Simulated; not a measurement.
**Charge state +1 of O_S in ZnS (F-43m)**

One charge state (+1) of a substitutional impurity in ZnS (F-43m), run in a cell of 54 host atoms with 1 S taken out and 1 O put in.

Main program and level: unnamed code; plane-wave PAW DFT, r2SCAN; relaxation and single points of a defect supercell at fixed charge in a uniform background.

### 1. Set-up

The cell holds 54 atoms: 27 Zn, 26 S and 1 O. Its edges and angles: a = 11.435 Å, b = 11.435 Å, c = 11.435 Å, α = 60.0°, β = 60.0°, γ = 60.0°. It derives from ZnS (space group F-43m). Nearest the centre at fractional (0.250, 0.583, 0.583): O10 at 0.00 Å, Zn35 at 2.33 Å, Zn17 at 2.33 Å, Zn29 at 2.33 Å, Zn33 at 2.33 Å, S16 at 3.81 Å, S12 at 3.81 Å, S52 at 3.81 Å. The cell carries charge +1.

Structure file:

```xyz
54
Lattice="0.0000 8.0855 8.0855 8.0855 0.0000 8.0855 8.0855 8.0855 0.0000" Properties=species:S:1:pos:R:3 pbc="T T T"
Zn    0.0000    0.0000    0.0000
S     4.0427    4.0427    4.0427
Zn    2.6952    2.6952    0.0000
S     6.7379    6.7379    4.0427
Zn    5.3903    5.3903    0.0000
S     9.4331    9.4331    4.0427
Zn    2.6952    0.0000    2.6952
S     6.7379    4.0427    6.7379
Zn    5.3903    2.6952    2.6952
O     9.4331    6.7379    6.7379
Zn    8.0855    5.3903    2.6952
S    12.1282    9.4331    6.7379
Zn    5.3903    0.0000    5.3903
S     9.4331    4.0427    9.4331
Zn    8.0855    2.6952    5.3903
S    12.1282    6.7379    9.4331
Zn   10.7806    5.3903    5.3903
S    14.8234    9.4331    9.4331
Zn    0.0000    2.6952    2.6952
S     4.0427    6.7379    6.7379
Zn    2.6952    5.3903    2.6952
S     6.7379    9.4331    6.7379
Zn    5.3903    8.0855    2.6952
S     9.4331   12.1282    6.7379
Zn    2.6952    2.6952    5.3903
S     6.7379    6.7379    9.4331
Zn    5.3903    5.3903    5.3903
S     9.4331    9.4331    9.4331
Zn    8.0855    8.0855    5.3903
S    12.1282   12.1282    9.4331
Zn    5.3903    2.6952    8.0855
S     9.4331    6.7379   12.1282
Zn    8.0855    5.3903    8.0855
S    12.1282    9.4331   12.1282
Zn   10.7806    8.0855    8.0855
S    14.8234   12.1282   12.1282
Zn    0.0000    5.3903    5.3903
S     4.0427    9.4331    9.4331
Zn    2.6952    8.0855    5.3903
S     6.7379   12.1282    9.4331
Zn    5.3903   10.7806    5.3903
S     9.4331   14.8234    9.4331
Zn    2.6952    5.3903    8.0855
S     6.7379    9.4331   12.1282
Zn    5.3903    8.0855    8.0855
S     9.4331   12.1282   12.1282
Zn    8.0855   10.7806    8.0855
S    12.1282   14.8234   12.1282
Zn    5.3903    5.3903   10.7806
S     9.4331    9.4331   14.8234
Zn    8.0855    8.0855   10.7806
S    12.1282   12.1282   14.8234
Zn   10.7806   10.7806   10.7806
S    14.8234   14.8234   14.8234
```

The host's dielectric constants go in as inputs: 6.09 for the electrons alone, 9.21 with the ions, computed on the host (DFPT, PBEsol, on the r2SCAN cell), and a cell off the functional's own equilibrium shifts the ionic part.

The cell's shortest repeat is 11.4 Å.

The total moment is held at 1 μB.

### 2. Geometry, r2SCAN

Each atom starts 0.05 Å or so off its site in a random direction: a symmetric start keeps its symmetry, and would miss off-centre moves and Jahn–Teller distortions. Forces are taken at one point at (¼, ¼, ¼). The cell holds 1 electron fewer than the neutral one, with a uniform background that keeps it neutral on the whole. The electron count is odd, so at least one spin is unpaired; this run locks the moment at 1 μB.

Input file qp1_M1.relax/input.yaml:

```yaml
crystal:
  lattice:
    - [0.0, 2.69516123, 2.69516123]
    - [2.69516123, 0.0, 2.69516123]
    - [2.69516123, 2.69516123, 0.0]
  atoms:
    - { symbol: Zn, position: [0.0, 0.0, 0.0] }
    - { symbol: S, position: [0.75, 0.75, 0.75] }
  supercell: [3, 3, 3]
  defects: [{ substitution: { at: 9, symbol: O } }]
total_charge: 1
basis:
  ecutwfc: 500
  xc_grid: 2
hamiltonian:
  xc: r2scan
  pseudopotentials: { kind: paw, paw: { folder: soft_1 } }
kpoints:
  mp_grid: { grid: [1, 1, 1], shift: [0.25, 0.25, 0.25] }
magnetization:
  spin_polarized: true
  initial_magnetization: 1
  spin_locking: { lock_magnetization: hard }
scf:
  occupations: { method: fixed }
  max_iter: 100
output:
  forces: true
  charged_corrections: { epsilon: 6.09, static_epsilon: 9.21 }
relax:
  f_tol: 0.02
  max_steps: 80
  random_displacement: { amplitude: 0.05, seed: 8241 }
checkpoint:
  write: "../qp1_M1.relax.run"
  compress: false
  write_wavefunctions: true
  write_every: 100000
```

On the command line:

```bash
dft run input.yaml --threads 4 --pin off --max-ram 15073MiB --backend cpu --events-out ev --progress --plain --runs-dir out
```

Numbers of over 12 decimals in the logs are rounded to 6 here.

Output:

```text
[... repeated set-up lines and file paths are left out, and long positions are rounded to six places ...]
Warning: This run holds its total moment fixed (magnetization.spin_locking.lock_magnetization: hard) and mixes its density by anderson or broyden (scf.mixing.algorithm, typed or taken by auto). [...]
Engine: dft, aarch64-unknown-linux-gnu
Pseudopotentials: kind: paw
Pseudopotential: Zn, paw, valence charge 12, recommended cutoff 500 eV (meta_gga), soft_1/Zn.paw
Pseudopotential: S, paw, valence charge 6, recommended cutoff 500 eV (meta_gga), soft_1/S.paw
Pseudopotential: O, paw, valence charge 6, recommended cutoff 500 eV (meta_gga), soft_1/O.paw
Functional definition: r2SCAN
  parameter k0 = 0.174
  parameter k1 = 0.065
  parameter a1 = 4.9479
  exchange = r2scan_x(k0 = k0, k1 = k1, a1 = a1)
  correlation = r2scan_c
Crystal: 54 atoms, lattice volume = 1057.178 Å³
Basis set: ecut = 500 eV, 26813 PW (Γ), exchange–correlation on 180×180×180 points (8 copies of the dense FFT grid, shifted against one another)
Bands: 297, of which v1, the nominal top of the filled ones, is band 243 counted from 1 (242 counted from 0)
Symmetry: 1 space group operations
k-points: 1
Non-local potential: Zn, projectors of the file, l = 0: 2, l = 1: 2, l = 2: 3, l = 3: 1
Non-local potential: S, projectors of the file, l = 0: 2, l = 1: 2, l = 2: 1
Non-local potential: O, projectors of the file, l = 0: 2, l = 1: 2, l = 2: 1
PAW form: soft (Blöchl's): semilocal exchange-correlation on the pseudo side does not see the compensation charge
PAW frozen core: Zn, regenerated for the run's functional (the file was generated under x = pbe(κ = 0.804, μ = 0.219515), c = pbe(β = 0.066725))
PAW frozen core: S, regenerated for the run's functional (the file was generated under x = pbe(κ = 0.804, μ = 0.219515), c = pbe(β = 0.066725))
PAW frozen core: O, regenerated for the run's functional (the file was generated under x = pbe(κ = 0.804, μ = 0.219515), c = pbe(β = 0.066725))
PAW one-centre angular grid: Zn, 590 points (default); XC on 160 Gauss nodes
PAW one-centre angular grid: S, 302 points (default); XC on 160 Gauss nodes
PAW one-centre angular grid: O, 302 points (default); XC on 160 Gauss nodes
Initial density: superposition of atomic densities (chi_scale 0.1, normalization cell, long waves kept (reshape's long-wave potential 0.28 eV rms))
Starting moments: Σ|m| = 1 μB on 54 of 54 sites
Initial wavefunctions: pseudopotential atomic-orbital guess
Functional: x = r2scan, c = r2scan; τ floored in thin density (d = 2e-4 eV/Å³)
SCF iter   1: F=—  HF=-113971.888263 eV  |F-HF|=—  |Δ(HF+E_count)|=         —  Δρ=4.06e-2 (↑3.29e-2 ↓4.06e-2)  dr2=4.66e1  dr2_τ=2.49e-1  dr2_m=4.83e-1  M=1.000 μB ∫|m|=1.057 μB  β_m=1.20  ethr=3.10e-3  ⟨swp⟩=5.0  Hψ=2178  notcnv=0  defer=94
preconditioner: auto → Resta (q_TF=auto, 2.396 Å⁻¹)  ε∞=5.4  [insulator: Δε(μ)=0.055 eV  Ē_g=12.057 eV  n_scr=258 (ndim 8)  ℏωp=25.2 eV  f_vac=0.001  ε∞_Penn≈5.4]
spin=Collinear: Resta preconditioning applied to the charge; magnetization (m = ρ↑ − ρ↓) channel mixes plain (no charge-response kernel on spin).
SCF iter   2: F=—  HF=-113965.602130 eV  |F-HF|=—  |Δ(HF+E_count)|=    6.29e0  Δρ=1.80e-2 (↑1.80e-2 ↓1.74e-2)  dr2=1.07e1  dr2_τ=8.27e-2  dr2_m=1.65e-2  M=1.000 μB ∫|m|=1.123 μB  β_m=1.20  ethr=3.10e-3  ⟨swp⟩=3.0  Hψ=1143  notcnv=0  defer=102  κ⁻¹=1.0e0(r=1)
SCF iter   3: F=—  HF=-113965.026732 eV  |F-HF|=—  |Δ(HF+E_count)|=   5.75e-1  Δρ=1.20e-2 (↑9.42e-3 ↓1.20e-2)  dr2=3.52e0  dr2_τ=2.25e-2  dr2_m=1.57e-1  M=1.000 μB ∫|m|=1.250 μB  β_m=1.20  ethr=2.21e-3  ⟨swp⟩=2.0  Hψ=937  notcnv=0  defer=105  κ⁻¹=4.9e-2(r=2)
SCF iter   4: F=—  HF=-113964.989747 eV  |F-HF|=—  |Δ(HF+E_count)|=   3.70e-2  Δρ=5.99e-3 (↑5.99e-3 ↓5.43e-3)  dr2=9.69e-1  dr2_τ=5.25e-3  dr2_m=2.45e-2  M=1.000 μB ∫|m|=1.264 μB  β_m=1.20  ethr=7.25e-4  ⟨swp⟩=3.0  Hψ=1140  notcnv=0  defer=105  κ⁻¹=2.0e-2(r=3)
SCF iter   5: F=—  HF=-113965.125695 eV  |F-HF|=—  |Δ(HF+E_count)|=   1.36e-1  Δρ=3.87e-3 (↑3.28e-3 ↓3.87e-3)  dr2=3.83e-1  dr2_τ=5.52e-3  dr2_m=8.63e-3  M=1.000 μB ∫|m|=1.286 μB  β_m=1.20  ethr=2.00e-4  ⟨swp⟩=2.0  Hψ=982  notcnv=0  defer=105  κ⁻¹=8.3e-3(r=4)
SCF iter   6: F=—  HF=-113965.182547 eV  |F-HF|=—  |Δ(HF+E_count)|=   5.69e-2  Δρ=2.56e-3 (↑1.96e-3 ↓2.56e-3)  dr2=1.65e-1  dr2_τ=1.19e-3  dr2_m=6.72e-3  M=1.000 μB ∫|m|=1.277 μB  β_m=1.20  ethr=7.89e-5  ⟨swp⟩=2.5  Hψ=984  notcnv=0  defer=105  κ⁻¹=2.4e-3(r=5)
SCF iter   7: F=—  HF=-113965.218451 eV  |F-HF|=—  |Δ(HF+E_count)|=   3.59e-2  Δρ=1.17e-3 (↑9.02e-4 ↓1.17e-3)  dr2=3.40e-2  dr2_τ=2.67e-4  dr2_m=1.94e-3  M=1.000 μB ∫|m|=1.258 μB  β_m=1.20  ethr=3.39e-5  ⟨swp⟩=2.5  Hψ=1138  notcnv=0  defer=105  κ⁻¹=6.3e-4(r=6)
SCF iter   8: F=—  HF=-113965.219930 eV  |F-HF|=—  |Δ(HF+E_count)|=   1.48e-3  Δρ=4.93e-4 (↑4.93e-4 ↓4.73e-4)  dr2=6.41e-3  dr2_τ=4.70e-5  dr2_m=2.26e-4  M=1.000 μB ∫|m|=1.235 μB  β_m=1.20  ethr=7.02e-6  ⟨swp⟩=2.5  Hψ=984  notcnv=0  defer=105  κ⁻¹=1.4e-4(r=7)
SCF iter   9: F=—  HF=-113965.220496 eV  |F-HF|=—  |Δ(HF+E_count)|=   5.66e-4  Δρ=3.41e-4 (↑2.54e-4 ↓3.41e-4)  dr2=3.08e-3  dr2_τ=2.79e-5  dr2_m=1.96e-4  M=1.000 μB ∫|m|=1.225 μB  β_m=1.20  ethr=1.32e-6  ⟨swp⟩=2.0  Hψ=982  notcnv=0  defer=105  κ⁻¹=2.7e-5(r=8)
SCF iter  10: F=—  HF=-113965.221461 eV  |F-HF|=—  |Δ(HF+E_count)|=   9.65e-4  Δρ=2.10e-4 (↑1.21e-4 ↓2.10e-4)  dr2=5.21e-4  dr2_τ=4.36e-6  dr2_m=7.37e-5  M=1.000 μB ∫|m|=1.228 μB  β_m=1.20  ethr=6.34e-7  ⟨swp⟩=2.0  Hψ=981  notcnv=0  defer=105  κ⁻¹=4.4e-5(r=8)
SCF iter  11: F=—  HF=-113965.221886 eV  |F-HF|=—  |Δ(HF+E_count)|=   4.25e-4  Δρ=1.60e-4 (↑9.68e-5 ↓1.60e-4)  dr2=3.49e-4  dr2_τ=2.18e-6  dr2_m=1.71e-5  M=1.000 μB ∫|m|=1.229 μB  β_m=1.20  ethr=1.07e-7  ⟨swp⟩=2.0  Hψ=978  notcnv=0  defer=105  κ⁻¹=1.5e-5(r=8)
SCF iter  12: F=—  HF=-113965.222039 eV  |F-HF|=—  |Δ(HF+E_count)|=   1.53e-4  Δρ=9.63e-5 (↑7.79e-5 ↓9.63e-5)  dr2=1.85e-4  dr2_τ=1.19e-6  dr2_m=3.06e-6  M=1.000 μB ∫|m|=1.229 μB  β_m=1.20  ethr=7.19e-8  ⟨swp⟩=2.0  Hψ=978  notcnv=0  defer=105  κ⁻¹=2.3e-5(r=8)
SCF iter  13: F=—  HF=-113965.222093 eV  |F-HF|=—  |Δ(HF+E_count)|=   5.42e-5  Δρ=3.19e-5 (↑3.19e-5 ↓2.65e-5)  dr2=2.01e-5  dr2_τ=1.25e-7  dr2_m=2.95e-6  M=1.000 μB ∫|m|=1.230 μB  β_m=1.20  ethr=3.82e-8  ⟨swp⟩=2.0  Hψ=978  notcnv=0  defer=105  κ⁻¹=1.6e-5(r=8)
SCF iter  14: F=—  HF=-113965.222106 eV  |F-HF|=—  |Δ(HF+E_count)|=   1.35e-5  Δρ=3.33e-5 (↑1.29e-5 ↓3.33e-5)  dr2=7.18e-6  dr2_τ=7.29e-8  dr2_m=2.26e-6  M=1.000 μB ∫|m|=1.229 μB  β_m=1.20  ethr=2.06e-9  ⟨swp⟩=4.0  Hψ=2037  notcnv=0  κ⁻¹=6.6e-5(r=8)
[...]
SCF iter  30: F=—  HF=-113966.736022 eV  |F-HF|=—  |Δ(HF+E_count)|=   5.06e-6  Δρ=2.70e-5 (↑9.23e-6 ↓2.70e-5)  dr2=7.42e-6  dr2_τ=3.19e-8  dr2_m=1.42e-6  M=1.000 μB ∫|m|=1.202 μB  β_m=1.20  ethr=2.97e-11  ⟨swp⟩=4.0  Hψ=1618  notcnv=0  defer=100  κ⁻¹=1.3e-4(r=6)
SCF iter  31: F=—  HF=-113966.736027 eV  |F-HF|=—  |Δ(HF+E_count)|=   4.37e-6  Δρ=1.48e-5 (↑6.59e-6 ↓1.48e-5)  dr2=2.16e-6  dr2_τ=1.25e-8  dr2_m=5.48e-7  M=1.000 μB ∫|m|=1.202 μB  β_m=1.20  ethr=2.97e-11  ⟨swp⟩=4.0  Hψ=1544  notcnv=0  defer=100  κ⁻¹=1.1e-4(r=7)
SCF iter  32: F=—  HF=-113966.736027 eV  |F-HF|=—  |Δ(HF+E_count)|=   2.01e-7  Δρ=2.82e-6 (↑1.87e-6 ↓2.82e-6)  dr2=2.10e-7  dr2_τ=5.80e-10  dr2_m=7.75e-9  M=1.000 μB ∫|m|=1.203 μB  β_m=1.20  ethr=2.97e-11  ⟨swp⟩=4.0  Hψ=1618  notcnv=0  defer=100  κ⁻¹=1.1e-4(r=8)
SCF iter  33: F=—  HF=-113966.736026 eV  |F-HF|=—  |Δ(HF+E_count)|=   3.81e-7  Δρ=1.20e-6 (↑8.43e-7 ↓1.20e-6)  dr2=4.31e-8  dr2_τ=1.69e-10  dr2_m=1.57e-9  M=1.000 μB ∫|m|=1.202 μB  β_m=1.20  ethr=2.06e-11  ⟨swp⟩=2.0  Hψ=2060  notcnv=0  κ⁻¹=4.8e-5(r=8)
SCF iter  34: F=—  HF=-113966.736026 eV  |F-HF|=—  |Δ(HF+E_count)|=   8.64e-9  Δρ=6.47e-7 (↑5.01e-7 ↓6.47e-7)  dr2=1.31e-8  dr2_τ=6.64e-11  dr2_m=1.38e-9  M=1.000 μB ∫|m|=1.203 μB  β_m=1.20  ethr=8.90e-12  ⟨swp⟩=4.0  Hψ=1664  notcnv=0  κ⁻¹=4.5e-5(r=8)
SCF iter  35: F=-113966.736026 eV  HF=-113966.736026 eV  |F-HF|=1.50e-9  |Δ(HF+E_count)|=   1.41e-8  Δρ=3.00e-7 (↑2.95e-7 ↓3.00e-7)  dr2=4.03e-9  dr2_τ=1.85e-11  dr2_m=1.61e-10  M=1.000 μB ∫|m|=1.202 μB  ethr=2.71e-12  ⟨swp⟩=3.0  Hψ=1376  notcnv=0
at 10 of the mixer's solves, the last at iteration 23, it left a direction of its history that read negative out of its fit and stepped the other way along it
SCF 5 converged in 35 iterations: F = -113966.736026 eV  dr2 = 4.03e-9
relax step   5: F+E_penalty+E_count = -113966.73602647 eV  Δ(F+E_penalty+E_count) = -6.925e-3 eV  max|allowed force component| = 1.210e-2 eV/Å  Δτ_max = 0.0075 Å  (35 SCF iters, accepted)
NSCF: frozen V_eff on 1 k-points
the band table was solved once a step of the walk had ended and its energy, with any forces and stress, was formed, with the checks that follow a solve (2662 applications of the Hamiltonian). They found nothing against the state; [...]
iter 1 solved again at ethr=1.00e-12 eV; its pass at ethr=3.10e-3 eV (dr2=4.07e-9 eV) is discarded
SCF iter   1: F=—  HF=-113966.736026 eV  |F-HF|=—  |Δ(HF+E_count)|=         —  Δρ=3.01e-7 (↑2.98e-7 ↓3.01e-7)  dr2=4.03e-9  dr2_τ=1.88e-11  dr2_m=1.66e-10  M=1.000 μB ∫|m|=1.202 μB  β_m=1.20  ethr=1.00e-12  ⟨swp⟩=2.0  Hψ=2137  notcnv=0
SCF iter   2: F=-113966.736026 eV  HF=-113966.736026 eV  |F-HF|=3.35e-10  |Δ(HF+E_count)|=  4.66e-10  Δρ=3.21e-7 (↑2.18e-7 ↓3.21e-7)  dr2=3.19e-9  dr2_τ=9.95e-12  dr2_m=1.08e-10  M=1.000 μB ∫|m|=1.202 μB  ethr=1.00e-12  ⟨swp⟩=2.0  Hψ=1085  notcnv=0
SCF 6 converged in 2 iterations: F = -113966.736026 eV  dr2 = 3.19e-9
NSCF: frozen V_eff on 1 k-points
the band table was solved once a step of the walk had ended and its energy, with any forces and stress, was formed, with the checks that follow a solve (1825 applications of the Hamiltonian). They found nothing against the state; [...]
SCF converged after 2 iterations
Stability not checked: this state was not tested for a lower state beside it, because the mixer in use, unlike msr1, does not test its closes by its own steps (another_mixer; see scf.mixing.algorithm and scf.lower_state_search)
Magnetization: 1.0000 μB (243.0000 up, 242.0000 down)
Absolute magnetization: 1.2079 μB (∫|ρ↑−ρ↓|, with the PAW one-centre terms)
Spin contamination: 0.0008 ħ² per cell (⟨S²⟩ above its minimum at these occupations)
Per-site moments (μB) at R_I (Å): [(0.0055799, 0.958208), (0.026044, 0.959219), (0.00435361, 0.961154), [... 51 left out ...]
Free energy (F): -113966.736026 eV
Harris-Foulkes:  -113966.736026 eV  (|F-HF|=3.35e-10)
Internal energy: -113966.736026 eV  (E = F + TS)
E sigma→0 (E₀):  -113966.736026 eV
Fermi energy:    5.406533 (↑ 5.389843, ↓ 5.406533) eV
--- Per-component energies (eV) ---
  E_band       = -103.825937
  E_kinetic    = 6839.294114
  E_local      = -61790.764419  (includes V_loc(G=0)·N_el)
  E_nonlocal   = 23259.309388
  E_hartree    = 23636.576698
  E_xc         = -4126.632538
  E_vxc        = -3781.719520  (∫ρ·V_xc dr)
  E_paw        = -67948.184157  (= ΣΔE_a)
  E_vpaw       = -12088.061662  (= ΣTr[D̂ρ^β])
  E_aug_tail   = 0.002157  (compensation charges beyond the density's cutoff)
  E_vtau       = 184.960899  (kinetic-family band-sum trace: ∫τ·v_τ [+ j·A + Jᵃ·Aᵃ] dr)
  E_ewald      = -33828.520739
  E_core_change = -7.816531  (= ΣΔE_core)
  E_smearing   = -0.000000  (= −TS)
  E_closure    = -0.000000  (closes the sum)
  E_deformation_potential = 11.789910  (in the stress; not in F)
  Σ components = -113966.736026   (vs F -113966.736026, Δ=0.00e0)
--- Forces (eV/Å), atoms counted from 1 ---
  atom   1  Zn     0.00203698     0.00015267    -0.00182939
  atom   2  S      0.00031502    -0.00693823     0.00122232
  [... 7 atoms left out ...]
  atom  10  O     -0.01209686    -0.00109259     0.01137344
  [... 1 atom left out ...]
  atom  12  S      0.00292270     0.00355233    -0.00336352
  [... 3 atoms left out ...]
  atom  16  S      0.00521703    -0.00569683     0.00147848
  atom  17  Zn     0.00014322    -0.00552860    -0.00616180
  [... 10 atoms left out ...]
  atom  28  S     -0.00190335     0.00697029     0.00112677
  atom  29  Zn     0.00417467    -0.00338505     0.00503256
  [... 3 atoms left out ...]
  atom  33  Zn     0.00578563     0.01084880    -0.00664424
  [... 1 atom left out ...]
  atom  35  Zn     0.00296579     0.00408429    -0.00404277
  [... 12 atoms left out ...]
  atom  48  S      0.00464600     0.00334697    -0.00234120
  [... 3 atoms left out ...]
  atom  52  S     -0.00142876    -0.00056961     0.00358844
  [... 2 atoms left out ...]
  max |Σ_I F_I| component: 1.49e-3 eV/Å
--- Charged-cell corrections in eV (Makov–Payne, q = +1.000 e, ε = 9.210) ---
  F (periodic)     = -113966.736026  (uncorrected; the corrections below are reported, never added to it)
  E_corr1          = +0.221642  (monopole, q²α_M/2εL)
  F Makov-Payne    = -113966.514384  (F + E_corr1; no measured alignment; for a localised charge, not one spread in a band: unchecked)
  no potential alignment in this run, which stands beside a crystal: run the host's input off dft write-host-input, and read the two finished runs by dft place-levels (neither reads a slab, a wire or a sheet, whose cell leaves a vacuum)
--- Band table (eV) ---
  k-point 0 ↑: bands = ["-13.2111", "-8.1172", "-7.7428", "-7.5556", [... 289 left out ...] "12.6256", "12.8323", "12.8606", "12.8648"]
  k-point 0 ↓: bands = ["-13.1930", "-8.0788", "-7.7032", "-7.5151", [... 289 left out ...] "12.6357", "12.8433", "12.8700", "12.8757"]
--- Relaxed structure (5 steps of the walk, 5 accepted, 0 SCFs on fresh bases) ---
  F+E_penalty+E_count = -113966.73602647 eV   max|allowed force component| = 1.210e-2 eV/Å
  atoms:
    - { symbol: Zn, position: [-0.000458, 0.000402, -0.000678] }
    - { symbol: S, position: [0.250222, 0.250236, 0.250468] }
    [... 7 atoms left out ...]
    - { symbol: O, position: [0.250081, 0.583794, 0.583922] }
    [... 1 atom left out ...]
    - { symbol: S, position: [0.250494, 0.584178, 0.911620] }
    [... 3 atoms left out ...]
    - { symbol: S, position: [0.250804, 0.911457, 0.584183] }
    - { symbol: Zn, position: [0.028791, 0.657211, 0.657219] }
    [... 10 atoms left out ...]
    - { symbol: S, position: [0.577884, 0.584341, 0.584212] }
    - { symbol: Zn, position: [0.323585, 0.362088, 0.657286] }
    [... 3 atoms left out ...]
    - { symbol: Zn, position: [0.323803, 0.657557, 0.361577] }
    [... 1 atom left out ...]
    - { symbol: Zn, position: [0.323720, 0.657333, 0.656678] }
    [... 12 atoms left out ...]
    - { symbol: S, position: [0.920747, 0.584338, 0.911518] }
    [... 3 atoms left out ...]
    - { symbol: S, position: [0.921276, 0.911443, 0.584142] }
    [... 2 atoms left out ...]
```

Run time: 10 min. Hardware: 4 threads of Arm Neoverse V2, shared host; peak memory 4.9 GiB; 40 min of CPU time.

Relaxation path:

| step | energy less that of the first step (eV) | largest force component (eV/Å) |
| --- | --- | --- |
| 1 | 0.0000 | 1.0270 |
| 2 | -1.1604 | 0.6434 |
| 3 | -1.5057 | 0.1216 |
| 4 | -1.5070 | 0.0683 |
| 5 | -1.5139 | 0.0121 |

The atoms that moved most (Å, from the sites as typed, ahead of the random displacement, the mean shift of all atoms taken out):

| atom | dx | dy | dz | length |
| --- | --- | --- | --- | --- |
| Zn35 | -0.158 | -0.158 | -0.155 | 0.272 |
| Zn17 | -0.154 | 0.157 | 0.154 | 0.269 |
| Zn29 | 0.155 | -0.154 | 0.151 | 0.266 |
| Zn33 | 0.153 | 0.152 | -0.153 | 0.265 |
| S8 | 0.047 | 0.047 | 0.009 | 0.067 |
| S46 | 0.016 | 0.046 | 0.043 | 0.065 |
| S4 | 0.045 | 0.016 | 0.044 | 0.065 |
| S26 | 0.044 | -0.006 | -0.039 | 0.059 |

The largest force component ends at 0.0121 eV/Å, within the tolerance of 0.02 eV/Å. The energy fell by 1.51 eV, counted from the randomly displaced start.

Neighbours of O10 at the end:

| atom | distance (Å) |
| --- | --- |
| Zn35 | 2.053 |
| Zn17 | 2.066 |
| Zn29 | 2.070 |
| Zn33 | 2.076 |
| S12 | 3.752 |
| S16 | 3.752 |
| S28 | 3.753 |
| S52 | 3.753 |
| S46 | 3.754 |
| S22 | 3.754 |
| S8 | 3.754 |
| S4 | 3.755 |
| S48 | 3.756 |
| S14 | 3.756 |
| S6 | 3.756 |
| S26 | 3.757 |

(Part 1 of 2 ends here.)

[Logs are printed without paths, hosts, clocks, repeated set-up lines and the standing remarks that a program may print on its own settings, such as how far it seeks lower states.]

[Hosts, paths, dates, database ids (printed as entryN), source tags and the programs' standing remarks are cut or masked in the printed files.]

[A defect's name tells the site on which it was built; relaxed atoms can leave that site.]

[For some hosts the program warned that the k-mesh of the response run may be too coarse for force constants and the static dielectric constant; such warnings are not shown here.]
